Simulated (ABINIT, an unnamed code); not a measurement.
## GaAs (F-43m): changed settings of a GW run in ABINIT

Aim: change inputs of a GW run on GaAs (F-43m) and see what moves.

Program: ABINIT 10.8.3. Level of theory: PBE and many-body steps on it, plane waves. Results are calculated unless marked as measured.

Most raw output is cut from this account.

## 1. The starting structure

Symmetry: F-43m, No. 216, cubic system. Conventional cell: a = 5.654 Å, b = 5.654 Å, c = 5.654 Å, α = 90.00°, β = 90.00°, γ = 90.00°. Nearest to Ga lie 4 As at 2.45 Å. Nearest to As lie 4 Ga at 2.45 Å. Farther neighbours are not listed.

The cell and positions come from the Crystallography Open Database and are kept as given unless a step says otherwise.

## 2. Screening, 6×6×6 mesh, 140 bands, screening to 176.9 eV

This step: ABINIT 10.8.3; RPA screening on PBE, plane waves, norm-conserving pseudopotentials.

The RPA dielectric matrix is built and inverted for each q.

The input, run.abi:

```
acell 3*1.0 Angstrom
rprim 
  0.000000000000 2.826850000000 2.826850000000
  2.826850000000 0.000000000000 2.826850000000
  2.826850000000 2.826850000000 -0.000000000000
ntypat 2
znucl 31 33
natom 2
typat 1 2
xred 
  0.000000000000 0.000000000000 0.000000000000
  0.250000000000 0.250000000000 0.250000000000
pp_dirpath "pseudos"
pseudos "Ga.upf, As.upf"
ecut 45
ngkpt 6 6 6
nshiftk 1
shiftk 0 0 0
kptopt 1
chksymbreak 0
istwfk *1
occopt 1
irdwfk 1
optdriver 3
nband 140
ecuteps 6.5
inclvkb 2
awtr 1
symchi 1
indata_prefix "in"
outdata_prefix "out"
tmpdata_prefix "tmp"
```

The run is started by

```sh
> OMP_NUM_THREADS=1 mpirun -n 4 abinit run.abi > log
```

It took 8.7 min on 4 MPI ranks of Intel Xeon 6975P-C (Granite Rapids), shared host; peak memory 2.4 GiB.

This step gave:

```yaml
eps_infinity_with_local_fields_on_this_mesh_along_the_program_s_q_direction: 52.24
the_same_without_local_fields: 54.36
plasma_frequency: 36.65 eV
plane_waves_in_the_screening_matrix: 259
```

Local fields lower ε∞ by 4 %.

## 3. Base

The self-energy is evaluated for the states that the input lists, and the levels follow from it, in one-shot runs by the linearised quasiparticle equation.

This step: G0W0 on PBE, plane waves, norm-conserving pseudopotentials.

run.abi, as its differences from that of step 2:

```diff
@@ -23,8 +23,15 @@
 irdwfk 1
-optdriver 3
+optdriver 4
 nband 140
+gwcalctyp 0
+ecutsigx 45
+symsigma 1
+nkptgw 1
+kptgw 
+  0.0000000000 0.0000000000 0.0000000000
+bdgw 
+  20 26
 ecuteps 6.5
-inclvkb 2
-awtr 1
-symchi 1
+irdscr 1
+ppmodel 1
 indata_prefix "in"
```

Elapsed: 18 s, on 4 MPI ranks; peak memory 1.8 GiB; 62 s of CPU time.

This step gave:

```yaml
g0w0_gap_on_the_points_computed: 1.107 eV
starting_gap_on_the_mesh: 0.5078 eV
k_of_the_valence_top: 0, 0, 0
k_of_the_conduction_bottom: 0, 0, 0
z_at_the_valence_top: 0.797
z_at_the_conduction_bottom: 0.802
least_direct_g0w0_gap_on_the_computed_points: 1.107 eV
```

The gap on the mesh goes from 0.51 eV to 1.11 eV, a correction of +0.60 eV.

## 4. Scissors in G

run.abi, as its differences from that of step 3:

```diff
@@ -36,2 +36,3 @@
 ppmodel 1
+mbpt_sciss 0.5 eV
 indata_prefix "in"
```

Wall time 16 s (4 MPI ranks); peak memory 2 GiB; 59 s of CPU time.

Numbers from this step:

* G0W0 gap on the points computed: 1.151 eV
* starting gap on the mesh: 0.5078 eV
* k of the valence top: 0, 0, 0
* k of the conduction bottom: 0, 0, 0
* Z at the valence top: 0.798
* Z at the conduction bottom: 0.803
* least direct G0W0 gap on the computed points: 1.151 eV

## 5. Contour deformation on a plasmon-pole file

run.abi, as its differences from that of step 4:

```diff
@@ -25,3 +25,3 @@
 nband 140
-gwcalctyp 0
+gwcalctyp 2
 ecutsigx 45
@@ -35,4 +35,2 @@
 irdscr 1
-ppmodel 1
-mbpt_sciss 0.5 eV
 indata_prefix "in"
```

It took 5.5 s on 4 MPI ranks; peak memory 0.39 GiB.

The run stopped with an error after 5.5 s.

The fault put into this input: contour deformation on a plasmon-pole file.

## 6. Side by side

Times are wall times on 4 MPI ranks of Intel Xeon 6975P-C (Granite Rapids), shared host, good to a factor of about two. A run's time includes the screening step that it read.

```tsv
run	mesh	bands	screening cutoff (eV)	DFT gap (eV)	gap on the mesh (eV)	direct (eV)	ε∞ used	time
base	6×6×6	140	176.9	0.508	1.107	1.107	52.24	9 min
scissors in G	6×6×6	140	176.9	0.508	1.151	1.151	52.24	9 min
```

## 7. What came out

```json
{
  "base": "1.107 eV",
  "scissors in G": "1.151 eV",
  "known limits": "not at the basis limit; mesh may overstate the screening; no spin-orbit coupling; coarse k mesh"
}
```

What this shows: Scissors in G: +0.044 eV against base (keys changed: mbpt_sciss). Bands and cutoff are finite, so the gap is not at the basis limit. The miss can reach some tenths of an eV and take either sign; the mesh is an error of its own. In the G0W0 runs levels were corrected at 1 k point alone, so a gap called «on the mesh» is the least over those, and an edge elsewhere would be missed. The 6×6×6 mesh is coarse for this cell, which bears on the long-range parts of exchange and screening. For the PBE start: The RPA ε∞ on this mesh reaches over 25; with a narrow direct gap a coarse mesh can overstate it, and the correction is then too small. The many-body steps are scalar-relativistic: spin-orbit coupling is not in them.

[Paths, hosts, dates, memory and timing lines, banners, echoed tables and standing remarks are left out of the program output.]

[Logs are printed without paths, hosts, clocks, repeated set-up lines and the standing remarks that a program may print on its own settings, such as how far it seeks lower states.]

[Runs of the session that timed out or met a known fault of the program may be left out.]

[Hosts, paths, dates, database ids (printed as entryN), source tags and the programs' standing remarks are cut or masked in the printed files.]

[G0W0 gaps are taken among the corrected bands and points alone; a level outside them can change the order at an edge.]

[Where the unnamed code stands beside ABINIT at settings called matched, ABINIT's density can come from a denser mesh and the files from another edition; pairs whose starting gaps differed by over 0.03 eV were left out, so agreement reads better than it is.]
